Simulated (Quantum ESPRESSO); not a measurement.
# Sr (Strontium): heat capacity C_V against temperature, fitted and tested on a withheld row

This is not the structure that Sr takes at ambient pressure and room temperature (fcc); it is a model or a phase of other conditions.

The database entry behind the starting cell lists a temperature of 901 K, so it need not match the best structure at ambient conditions.

System: Sr (Strontium), 1 Sr in the cell, space group Im-3m. Cell as run: a = 3.966, b = 3.966, c = 3.966 Å, angles 70.5, 109.5, 70.5°, 1 atoms. From the study “Sr (Strontium): phonons by linear response”.

Method: DFT LDA, scalar-relativistic, plane waves, PseudoDojo norm-conserving pseudopotentials (Quantum ESPRESSO 7.5). Settings shared by all rows: cutoff 75 Ry, 12×12×12 k-mesh, Marzari-Vanderbilt occupations, smearing width 0.02 Ry, 4×4×4 q-mesh, acoustic sum rule “simple”, DOS mesh 14×14×14. These are harmonic frequencies at zero temperature: anharmonic shifts and linewidths and thermal expansion are left out.

Harmonic thermodynamic functions per atom, summed over the density of states scaled to three modes an atom; melting is ignored.

Computed values, one withheld:

```tsv
temperature (K)	heat capacity C_V (J/mol-atom/K)
0	0.00
50	17.21
100	22.55
200	24.31
300	24.66
400	24.78
500	24.84
600	24.87
700	24.89
800	24.90
900	24.91
1000	?
```

Fit the rows given and predict the heat capacity C_V at temperature = 1000 K.

**Law.** At high temperature the harmonic heat capacity approaches 3R as C_V = 3R (1 − Θ²/20T² + b/T⁴), a parabola in 1/T², with Θ the second-moment Debye temperature. Only rows above 0.85 × 3R are used. In symbols, C_V = c0 + c1 w + c2 w², w = 10⁴/T², with heat capacity C_V in J/mol-atom/K.

**Fit.** Least squares on 9 rows gives c0 = 24.9414, c1 = -2.5677 and c2 = 0.17624.

```tsv
temperature (K)	w	computed	fit	computed − fit
100	1	22.55	22.550	0.000
200	0.25	24.31	24.310	0.000
300	0.11111	24.66	24.658	0.002
400	0.0625	24.78	24.782	-0.002
500	0.04	24.84	24.839	0.001
600	0.027778	24.87	24.870	0.000
700	0.020408	24.89	24.889	0.001
800	0.015625	24.90	24.901	-0.001
900	0.012346	24.91	24.910	0.000
```

The intercept, 24.94, stands against 3R = 24.94 J/(mol K). From the linear term, Θ = √(−20 × 10⁴ c1 / c0) = 143 K.

**Prediction.** At temperature = 1000 K, w = 0.01, so the law predicts 24.916 J/mol-atom/K. The computed value is 24.92 J/mol-atom/K, within one unit of its last digit of the prediction. The row lies beyond the fitted rows, so this is an extrapolation. The miss is of the size of the rounding of the printed values.

Measured cost of this study's runs, whether or not they are used above (LDA, Sr, 1 atom, k-mesh 12×12×12, cutoff 75 Ry), on shared hosts:

| program | run | q-mesh | hardware | wall time |
| --- | --- | --- | --- | --- |
| Quantum ESPRESSO's pw.x | SCF | – | 4 MPI ranks of Arm Neoverse V1 | 12 s |
| Quantum ESPRESSO's ph.x | phonons by linear response | 4×4×4 | 4 MPI ranks of Arm Neoverse V1 | 59 min |
| Quantum ESPRESSO's matdyn.x | phonon density of states | 4×4×4 | 1 thread of Arm Neoverse V1 | 1.1 s |

Each time is that of one step. Some steps read the files of earlier runs, which need not all be listed here.

[Host names and launcher messages were left out of these logs when they were recorded.]

[Logs are printed without paths, hosts, clocks, repeated set-up lines and the standing remarks that a program may print on its own settings, such as how far it seeks lower states.]

[Hosts, paths, dates, database ids (printed as entryN), source tags and the programs' standing remarks are cut or masked in the printed files.]
